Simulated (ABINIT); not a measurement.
**A GW run on SrTiO3 (Tausonite) in ABINIT, with inputs changed**

A base run on SrTiO3 (Tausonite), then changed inputs.

Calculated with ABINIT 10.8.3; PBE and many-body steps on it, plane waves.

**1. Starting point**

The structure is cubic, space group Pm-3m (No. 221). Conventional cell: a = 3.905 Å, b = 3.905 Å, c = 3.905 Å, α = 90.00°, β = 90.00°, γ = 90.00°. Nearest to Sr lie 12 O at 2.76 Å. Nearest to Ti lie 6 O at 1.95 Å. Nearest to O lie 2 Ti at 1.95 Å and 4 Sr at 2.76 Å. Farther neighbours and most contacts between anions are not listed.

The cell and positions come from the Crystallography Open Database and are kept as given unless a step says otherwise.

**2. Screening, 4×4×4 mesh, 130 bands, screening to 163.3 eV**

This step: ABINIT 10.8.3; RPA screening on PBE, plane waves, norm-conserving pseudopotentials.

The RPA dielectric matrix is built and inverted for each q.

run.abi reads:

```
acell 3*1.0 Angstrom
rprim 
  3.905280000000 0.000000000000 0.000000000000
  0.000000000000 3.905280000000 0.000000000000
  0.000000000000 0.000000000000 3.905280000000
ntypat 3
znucl 38 22 8
natom 5
typat 1 2 3 3 3
xred 
  0.500000000000 0.500000000000 0.500000000000
  0.000000000000 0.000000000000 0.000000000000
  0.500000000000 0.000000000000 0.000000000000
  0.000000000000 0.500000000000 0.000000000000
  0.000000000000 0.000000000000 0.500000000000
pp_dirpath "pseudos"
pseudos "Sr.upf, Ti.upf, O.upf"
ecut 38
ngkpt 4 4 4
nshiftk 1
shiftk 0 0 0
kptopt 1
chksymbreak 0
istwfk *1
occopt 1
irdwfk 1
optdriver 3
nband 130
ecuteps 6
inclvkb 2
awtr 1
symchi 1
indata_prefix "in"
outdata_prefix "out"
tmpdata_prefix "tmp"
```

On the command line:

```console
$ OMP_NUM_THREADS=1 mpirun -n 8 abinit run.abi > log
```

Log:

```text
.Version 10.8.3 of ABINIT. v10.8.2 released Aug 2026.

 Symmetries : space group Pm -3 m (#221); Bravais cP (primitive cubic)
[... echo of the input left out ...]
== DATASET  1 ==================================================================
-   mpi_nproc: 8, omp_nthreads: 1 (-1 if OMP is not activated)

--- !DatasetInfo
iteration_state: {dtset: 1, }
dimensions: {natom: 5, nkpt: 10, mband: 130, nsppol: 1, nspinor: 1, nspden: 1, mpw: 4632, }
cutoff_energies: {ecut:  38.0, pawecutdg:  -1.0, }
electrons: {nelect:   4.00000000E+01, charge:   0.00000000E+00, occopt:   1.00000000E+00, tsmear:   1.00000000E-02, }

 SCREENING: Calculation of the susceptibility and dielectric matrices

 Based on a program developped by R.W. Godby, V. Olevano, G. Onida, and L. Reining.
 Incorporated in ABINIT by V. Olevano, G.-M. Rignanese, and M. Torrent.
.Using double precision arithmetic ; gwpc =  8

[... cell and pseudopotentials left out ...]
--------------------------------------------------------------------------------

 ==== K-mesh for the wavefunctions ====
 Number of points in the irreducible wedge :    10
[... list of points left out ...]
 Together with 48 symmetry operations and time-reversal symmetry
 yields    64 points in the full Brillouin Zone.

 ==== Q-mesh for the screening function ====
 Number of points in the irreducible wedge :    10
[... list of points left out ...]
 Together with 48 symmetry operations and time-reversal symmetry
 yields    64 points in the full Brillouin Zone.

 setmesh: FFT mesh size selected  =    30x   30x   30
          total number of points  =        27000

 vcoul_init : cutoff-mode = AUXILIARY_FUNCTION
 q-points for optical limit:   1
     1)      0.000010    0.000020    0.000030

- screening: taking advantage of time-reversal symmetry
- Maximum band index for partially occupied states nbvw = 20
- Remaining bands to be divided among processors   nbcw = 110
- Number of bands treated by each node ~13

 Number of electrons calculated from density =   40.0000; Expected =   40.0000
 average of density, n =  0.099519
 r_s =    1.3387
 omega_plasma =   30.4305 [eV]

 calculating chi0 at frequencies [eV] :
  1    0.000000E+00    0.000000E+00
  2    0.000000E+00    3.043050E+01

--------------------------------------------------------------------------------
  q-point number  1        q = ( 0.000000, 0.000000, 0.000000) [r.l.u.]
--------------------------------------------------------------------------------
[... chi0 elements left out ...]
 For q-point:  0.000010 0.000020 0.000030
  dielectric constant =   6.3999
  dielectric constant without local fields =   6.7706

  Average fulfillment of the sum rule on Im[epsilon] for q-point    1 :     65.31  [%]
[... wings left out ...]
  q-point number  2        q = ( 0.250000, 0.000000, 0.000000) [r.l.u.]
--------------------------------------------------------------------------------
[... chi0 elements left out ...]
  Average fulfillment of the sum rule on Im[epsilon] for q-point    2 :     76.16  [%]

 [... 8 further q-points ...]
```

It took 46 s on 8 MPI ranks of Arm Neoverse V2, shared host; peak memory 2.1 GiB.

Numbers from this step:

| Item | Value |
| --- | --- |
| ε∞ with local fields, on this mesh, along the program's q direction | 6.400 |
| the same without local fields | 6.771 |
| plasma frequency | 30.43 eV |
| plane waves in the screening matrix | 257 |

Local fields lower ε∞ by 5 %. On a Γ-centred mesh this coarse the value itself is usually too large, while a short band sum pulls it down.

**3. Base**

The self-energy is evaluated for the states that the input lists, and the levels follow from it, in one-shot runs by the linearised quasiparticle equation.

This step: G0W0 on PBE, plane waves, norm-conserving pseudopotentials.

run.abi, as its differences from that of step 2:

```diff
@@ -26,8 +26,17 @@
 irdwfk 1
-optdriver 3
+optdriver 4
 nband 130
+gwcalctyp 0
+ecutsigx 38
+symsigma 1
+nkptgw 2
+kptgw 
+  0.5000000000 0.5000000000 0.5000000000
+  0.0000000000 0.0000000000 0.0000000000
+bdgw 
+  18 23
+  18 23
 ecuteps 6
-inclvkb 2
-awtr 1
-symchi 1
+irdscr 1
+ppmodel 1
 indata_prefix "in"
```

Log:

```text
.Version 10.8.3 of ABINIT. v10.8.2 released Aug 2026.

 Symmetries : space group Pm -3 m (#221); Bravais cP (primitive cubic)
[... echo of the input left out ...]
== DATASET  1 ==================================================================
-   mpi_nproc: 8, omp_nthreads: 1 (-1 if OMP is not activated)

--- !DatasetInfo
iteration_state: {dtset: 1, }
dimensions: {natom: 5, nkpt: 10, mband: 130, nsppol: 1, nspinor: 1, nspden: 1, mpw: 4632, }
cutoff_energies: {ecut:  38.0, pawecutdg:  -1.0, }
electrons: {nelect:   4.00000000E+01, charge:   0.00000000E+00, occopt:   1.00000000E+00, tsmear:   1.00000000E-02, }

 SIGMA: Calculation of the GW corrections

 Based on a program developped by R.W. Godby, V. Olevano, G. Onida, and L. Reining.
 Incorporated in ABINIT by V. Olevano, G.-M. Rignanese, and M. Torrent.
.Using double precision arithmetic ; gwpc =  8

[... cell and pseudopotentials left out ...]
--------------------------------------------------------------------------------

 ==== K-mesh for the wavefunctions ====
 Number of points in the irreducible wedge :    10
[... list of points left out ...]
 Together with 48 symmetry operations and time-reversal symmetry
 yields    64 points in the full Brillouin Zone.

 ==== Q-mesh for screening function ====
 Number of points in the irreducible wedge :    10
[... list of points left out ...]
 Together with 48 symmetry operations and time-reversal symmetry
 yields    64 points in the full Brillouin Zone.

 vcoul_init : cutoff-mode = AUXILIARY_FUNCTION
 q-points for optical limit:   1
     1)      0.000010    0.000020    0.000030
 setmesh: FFT mesh size selected  =    45x   45x   45
          total number of points  =        91125

 Number of electrons calculated from density =   40.0000; Expected =   40.0000
 average of density, n =  0.099519
 r_s =    1.3387
 omega_plasma =   30.4305 [eV]

 === KS Band Gaps ===
  >>>> For spin  1
   Minimum direct gap =   2.2628 [eV], located at k-point      :   0.0000  0.0000  0.0000
   Fundamental gap    =   1.9077 [eV], Top of valence bands at :   0.5000  0.5000  0.5000
                                       Bottom of conduction at :   0.0000  0.0000  0.0000
 SIGMA fundamental parameters:
 PLASMON POLE MODEL  1
 number of plane-waves for SigmaX                 4457
 number of plane-waves for SigmaC and W            257
 number of plane-waves for wavefunctions          4457
 number of bands                                   130
 number of independent spin polarizations            1
 number of spinorial components                      1
 number of k-points in IBZ                          10
 number of q-points in IBZ                          10
 number of symmetry operations                      48
 number of k-points in BZ                           64
 number of q-points in BZ                           64
 number of frequencies for dSigma/dE                 9
 frequency step for dSigma/dE [eV]                0.25
 number of omega for Sigma on real axis              0
 max omega for Sigma on real axis  [eV]           0.00
 zcut for avoiding poles [eV]                     0.10

 EPSILON^-1 parameters (SCR file):
 dimension of the eps^-1 matrix on file            257
 dimension of the eps^-1 matrix used               257
 number of plane-waves for wavefunctions          4457
 number of bands                                   130
 number of q-points in IBZ                          10
 number of frequencies                               2
 number of real frequencies                          1
 number of imag frequencies                          1

 matrix elements of self-energy operator (all in [eV])

 Perturbative Calculation

--- !SelfEnergy_ee
iteration_state: {dtset: 1, }
kpoint     : [   0.500,    0.500,    0.500, ]
spin       : 1
KS_gap     :    4.517
QP_gap     :    6.419
Delta_QP_KS:    1.903
data: !SigmaeeData |
     Band     E0 <VxcDFT>   SigX SigC(E0)      Z dSigC/dE  Sig(E)    E-E0       E
       18   6.925 -20.195 -25.189   4.949   0.769  -0.300 -20.230  -0.035   6.891
       19   6.925 -20.195 -25.189   4.949   0.769  -0.300 -20.230  -0.035   6.891
       20   6.925 -20.195 -25.189   4.949   0.769  -0.300 -20.230  -0.035   6.891
       21  11.442 -21.983 -12.959  -6.490   0.737  -0.357 -20.115   1.868  13.310
       22  11.442 -21.983 -12.959  -6.490   0.737  -0.357 -20.115   1.868  13.310
       23  11.442 -21.983 -12.959  -6.490   0.737  -0.357 -20.115   1.868  13.310

--- !SelfEnergy_ee
iteration_state: {dtset: 1, }
kpoint     : [   0.000,    0.000,    0.000, ]
spin       : 1
KS_gap     :    2.263
QP_gap     :    3.855
Delta_QP_KS:    1.593
data: !SigmaeeData |
     Band     E0 <VxcDFT>   SigX SigC(E0)      Z dSigC/dE  Sig(E)    E-E0       E
[...]
21   8.833 -18.883 -11.450  -5.457   0.782  -0.278 -17.337   1.546  10.379
       22   8.833 -18.883 -11.450  -5.457   0.782  -0.278 -17.337   1.546  10.379
       23   8.833 -18.883 -11.450  -5.457   0.782  -0.278 -17.337   1.546  10.379

== END DATASET(S) ==============================================================
================================================================================

 -outvars: echo values of variables after computation  --------
           etotal      0.0000000000E+00
            nband         130
             nkpt          10
          spgroup         221
 [... the other variables as echoed above ...]

 Calculation completed.
```

Wall time 9.1 s (8 MPI ranks); peak memory 1.8 GiB.

Numbers from this step:

```yaml
g0w0_gap_on_the_points_computed: 3.488 eV
starting_gap_on_the_mesh: 1.908 eV
k_of_the_valence_top: 0.5, 0.5, 0.5
k_of_the_conduction_bottom: 0, 0, 0
z_at_the_valence_top: 0.769
z_at_the_conduction_bottom: 0.782
least_direct_g0w0_gap_on_the_computed_points: 3.856 eV
```

The gap on the mesh goes from 1.91 eV to 3.49 eV, a correction of +1.58 eV.

**4. Scissors in G**

run.abi, as its differences from that of step 3:

```diff
@@ -41,2 +41,3 @@
 ppmodel 1
+mbpt_sciss 1.0 eV
 indata_prefix "in"
```

Log:

```text
.Version 10.8.3 of ABINIT. v10.8.2 released Aug 2026.

 Symmetries : space group Pm -3 m (#221); Bravais cP (primitive cubic)
[... echo of the input left out ...]
== DATASET  1 ==================================================================
-   mpi_nproc: 8, omp_nthreads: 1 (-1 if OMP is not activated)

--- !DatasetInfo
iteration_state: {dtset: 1, }
dimensions: {natom: 5, nkpt: 10, mband: 130, nsppol: 1, nspinor: 1, nspden: 1, mpw: 4632, }
cutoff_energies: {ecut:  38.0, pawecutdg:  -1.0, }
electrons: {nelect:   4.00000000E+01, charge:   0.00000000E+00, occopt:   1.00000000E+00, tsmear:   1.00000000E-02, }

 SIGMA: Calculation of the GW corrections

 Based on a program developped by R.W. Godby, V. Olevano, G. Onida, and L. Reining.
 Incorporated in ABINIT by V. Olevano, G.-M. Rignanese, and M. Torrent.
.Using double precision arithmetic ; gwpc =  8

[... cell and pseudopotentials left out ...]
--------------------------------------------------------------------------------

 ==== K-mesh for the wavefunctions ====
 Number of points in the irreducible wedge :    10
[... list of points left out ...]
 Together with 48 symmetry operations and time-reversal symmetry
 yields    64 points in the full Brillouin Zone.

 ==== Q-mesh for screening function ====
 Number of points in the irreducible wedge :    10
[... list of points left out ...]
 Together with 48 symmetry operations and time-reversal symmetry
 yields    64 points in the full Brillouin Zone.

 vcoul_init : cutoff-mode = AUXILIARY_FUNCTION
 q-points for optical limit:   1
     1)      0.000010    0.000020    0.000030
 setmesh: FFT mesh size selected  =    45x   45x   45
          total number of points  =        91125

 Number of electrons calculated from density =   40.0000; Expected =   40.0000
[...]
max omega for Sigma on real axis  [eV]           0.00
 zcut for avoiding poles [eV]                     0.10
 scissor energy [eV]                              1.00

 EPSILON^-1 parameters (SCR file):
 dimension of the eps^-1 matrix on file            257
 dimension of the eps^-1 matrix used               257
 number of plane-waves for wavefunctions          4457
 number of bands                                   130
 number of q-points in IBZ                          10
 number of frequencies                               2
 number of real frequencies                          1
 number of imag frequencies                          1

 matrix elements of self-energy operator (all in [eV])

 Perturbative Calculation

--- !SelfEnergy_ee
iteration_state: {dtset: 1, }
kpoint     : [   0.500,    0.500,    0.500, ]
spin       : 1
KS_gap     :    4.517
QP_gap     :    6.624
Delta_QP_KS:    2.107
data: !SigmaeeData |
     Band     E0 <VxcDFT>   SigX SigC(E0)      Z dSigC/dE  Sig(E)    E-E0       E
       18   6.925 -20.195 -25.189   4.995   0.771  -0.298 -20.194   0.001   6.926
       19   6.925 -20.195 -25.189   4.995   0.771  -0.298 -20.194   0.001   6.926
       20   6.925 -20.195 -25.189   4.995   0.771  -0.298 -20.194   0.001   6.926
[...]
--- !SelfEnergy_ee
iteration_state: {dtset: 1, }
kpoint     : [   0.000,    0.000,    0.000, ]
spin       : 1
KS_gap     :    2.263
QP_gap     :    4.011
Delta_QP_KS:    1.748
data: !SigmaeeData |
     Band     E0 <VxcDFT>   SigX SigC(E0)      Z dSigC/dE  Sig(E)    E-E0       E
[...]
22   8.833 -18.883 -11.450  -5.491   0.783  -0.277 -17.145   1.738  10.570
       23   8.833 -18.883 -11.450  -5.491   0.783  -0.277 -17.145   1.738  10.570

== END DATASET(S) ==============================================================
================================================================================

 -outvars: echo values of variables after computation  --------
           etotal      0.0000000000E+00
            nband         130
             nkpt          10
          spgroup         221
 [... the other variables as echoed above ...]

 Calculation completed.
```

Wall time 9 s (8 MPI ranks); peak memory 1.8 GiB.

Numbers from this step:

| Quantity | Value |
| --- | --- |
| G0W0 gap on the points computed | 3.644 eV |
| starting gap on the mesh | 1.908 eV |
| k of the valence top | 0.5, 0.5, 0.5 |
| k of the conduction bottom | 0, 0, 0 |
| Z at the valence top | 0.771 |
| Z at the conduction bottom | 0.783 |
| least direct G0W0 gap on the computed points | 4.010 eV |

**5. Smaller part of the screening matrix**

run.abi, as its differences from that of step 4:

```diff
@@ -38,6 +38,5 @@
   18 23
-ecuteps 6
+ecuteps 1.5
 irdscr 1
 ppmodel 1
-mbpt_sciss 1.0 eV
 indata_prefix "in"
```

Log:

```text
.Version 10.8.3 of ABINIT. v10.8.2 released Aug 2026.

 Symmetries : space group Pm -3 m (#221); Bravais cP (primitive cubic)
[... echo of the input left out ...]
== DATASET  1 ==================================================================
-   mpi_nproc: 8, omp_nthreads: 1 (-1 if OMP is not activated)

--- !DatasetInfo
iteration_state: {dtset: 1, }
dimensions: {natom: 5, nkpt: 10, mband: 130, nsppol: 1, nspinor: 1, nspden: 1, mpw: 4632, }
cutoff_energies: {ecut:  38.0, pawecutdg:  -1.0, }
electrons: {nelect:   4.00000000E+01, charge:   0.00000000E+00, occopt:   1.00000000E+00, tsmear:   1.00000000E-02, }

 SIGMA: Calculation of the GW corrections

 Based on a program developped by R.W. Godby, V. Olevano, G. Onida, and L. Reining.
 Incorporated in ABINIT by V. Olevano, G.-M. Rignanese, and M. Torrent.
.Using double precision arithmetic ; gwpc =  8

[... cell and pseudopotentials left out ...]
--------------------------------------------------------------------------------

 ==== K-mesh for the wavefunctions ====
 Number of points in the irreducible wedge :    10
[... list of points left out ...]
 Together with 48 symmetry operations and time-reversal symmetry
 yields    64 points in the full Brillouin Zone.

 ==== Q-mesh for screening function ====
 Number of points in the irreducible wedge :    10
[... list of points left out ...]
 Together with 48 symmetry operations and time-reversal symmetry
 yields    64 points in the full Brillouin Zone.

 vcoul_init : cutoff-mode = AUXILIARY_FUNCTION
 q-points for optical limit:   1
     1)      0.000010    0.000020    0.000030
 setmesh: FFT mesh size selected  =    45x   45x   45
          total number of points  =        91125

 Number of electrons calculated from density =   40.0000; Expected =   40.0000
[...]
number of omega for Sigma on real axis              0
 max omega for Sigma on real axis  [eV]           0.00
 zcut for avoiding poles [eV]                     0.10

 EPSILON^-1 parameters (SCR file):
 dimension of the eps^-1 matrix on file            257
 dimension of the eps^-1 matrix used                33
 number of plane-waves for wavefunctions          4457
 number of bands                                   130
 number of q-points in IBZ                          10
 number of frequencies                               2
 number of real frequencies                          1
 number of imag frequencies                          1

 matrix elements of self-energy operator (all in [eV])

 Perturbative Calculation

--- !SelfEnergy_ee
iteration_state: {dtset: 1, }
kpoint     : [   0.500,    0.500,    0.500, ]
spin       : 1
KS_gap     :    4.517
QP_gap     :    7.304
Delta_QP_KS:    2.787
data: !SigmaeeData |
     Band     E0 <VxcDFT>   SigX SigC(E0)      Z dSigC/dE  Sig(E)    E-E0       E
       18   6.925 -20.195 -25.189   4.432   0.808  -0.238 -20.648  -0.453   6.472
       19   6.925 -20.195 -25.189   4.432   0.808  -0.238 -20.648  -0.453   6.472
       20   6.925 -20.195 -25.189   4.432   0.808  -0.238 -20.648  -0.453   6.472
[...]
--- !SelfEnergy_ee
iteration_state: {dtset: 1, }
kpoint     : [   0.000,    0.000,    0.000, ]
spin       : 1
KS_gap     :    2.263
QP_gap     :    4.626
Delta_QP_KS:    2.363
data: !SigmaeeData |
     Band     E0 <VxcDFT>   SigX SigC(E0)      Z dSigC/dE  Sig(E)    E-E0       E
[...]
22   8.833 -18.883 -11.450  -5.068   0.801  -0.248 -16.988   1.895  10.728
       23   8.833 -18.883 -11.450  -5.068   0.801  -0.248 -16.988   1.895  10.728

== END DATASET(S) ==============================================================
================================================================================

 -outvars: echo values of variables after computation  --------
           etotal      0.0000000000E+00
            nband         130
             nkpt          10
          spgroup         221
 [... the other variables as echoed above ...]

 Calculation completed.
```

It took 3.8 s on 8 MPI ranks; peak memory 1.4 GiB.

Numbers from this step:

```
G0W0 gap on the points computed              : 4.256 eV
starting gap on the mesh                     : 1.908 eV
k of the valence top                         : 0.5, 0.5, 0.5
k of the conduction bottom                   : 0, 0, 0
Z at the valence top                         : 0.808
Z at the conduction bottom                   : 0.801
least direct G0W0 gap on the computed points : 4.626 eV
```

(Continued in part 2 of 2.)

[Paths, hosts, dates, memory and timing lines, banners, echoed tables and standing remarks are left out of the program output.]

[Logs are printed without paths, hosts, clocks, repeated set-up lines and the standing remarks that a program may print on its own settings, such as how far it seeks lower states.]

[Runs of the session that timed out or met a known fault of the program may be left out.]

[Hosts, paths, dates, database ids (printed as entryN), source tags and the programs' standing remarks are cut or masked in the printed files.]

[G0W0 gaps are taken among the corrected bands and points alone; a level outside them can change the order at an edge.]

[Where the unnamed code stands beside ABINIT at settings called matched, ABINIT's density can come from a denser mesh and the files from another edition; pairs whose starting gaps differed by over 0.03 eV were left out, so agreement reads better than it is.]
